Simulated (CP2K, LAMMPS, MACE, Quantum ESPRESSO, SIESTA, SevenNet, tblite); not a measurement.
# Bulk modulus two ways: amorphous P2O5 (63 atoms), QE, PBE

The cell holds 63 atoms (18 P and 45 O). Recipe: 63 atoms (18 P, 45 O) placed at random at 2.37 g/cm³, melted at 5000 K for 10 ps at fixed volume with the Morse and Coulomb pair potential with partial charges (Pedone, Malavasi, Menziani, Cormack and Segre, J. Phys. Chem. B 110, 11780 (2006)). Quenched from 5000 K to 300 K at 10 K/ps and fixed volume, held 10 ps at zero pressure. Then the atoms were relaxed with MACE MPA-0 medium in the fixed cell.

Calculated with Quantum ESPRESSO 7.5: PBE; plane waves, SSSP efficiency, 60/480 Ry; k-points Γ. The cell is scaled evenly by ±3 % in volume, and MACE MPA-0 medium relaxes the atoms at each volume before the single point.

| volume (Å³/atom) | energy less the middle row's (meV/atom) | pressure (GPa) |
| --- | --- | --- |
| 13.281 | 2.067 | 2.254 |
| 13.692 | 0.000 | 0.864 |
| 14.103 | 1.047 | -0.190 |

**Question.** Find the bulk modulus at the middle volume from the pressures and from the energies, and check the printed pressure against the slope of the energy (1 meV/Å³ = 0.16022 GPa).

Worked:

The step is h = 0.4108 Å³. From pressures: B = −V dP/dV = 13.692 × (2.254 − (-0.190)) / (2 × 0.4108) = 40.7 GPa.

From energies: B = V d²E/dV² = 13.692 × (2.067 + (1.047)) / 0.4108² = 252.7 meV/Å³ = 40.5 GPa.

Slope: P = −dE/dV = −(1.047 − (2.067)) / (2 × 0.4108) = 1.24 meV/Å³ = 0.20 GPa, against 0.86 GPa printed.

The two moduli agree within 1 %.

A central difference over ±3 % overstates P by about B(1 + B′)(0.03)²/6, some 0.03 GPa for B′ = 4, which is small against the gap found. The atoms follow MACE MPA-0 medium, so this level's forces do work along the path, which enters the energies but not the printed pressures.

Limits: three points, a static cell at zero temperature, the cell shape held; the modulus is that at 0.9 GPa, not at zero pressure.

Wall times in the study that this comes from, which may hold more runs than are used here (P2O5, 63 atoms), on shared hosts:

| program | run | level | k-mesh | hardware | runs | wall time |
| --- | --- | --- | --- | --- | --- | --- |
| Quantum ESPRESSO's pw.x | SCF | PBE | 1×1×1 | 2 MPI ranks of Arm Neoverse V1 | 3 | 2.2 to 2.4 min each |

[Hosts, paths, dates, database ids (printed as entryN), source tags and the programs' standing remarks are cut or masked in the printed files.]
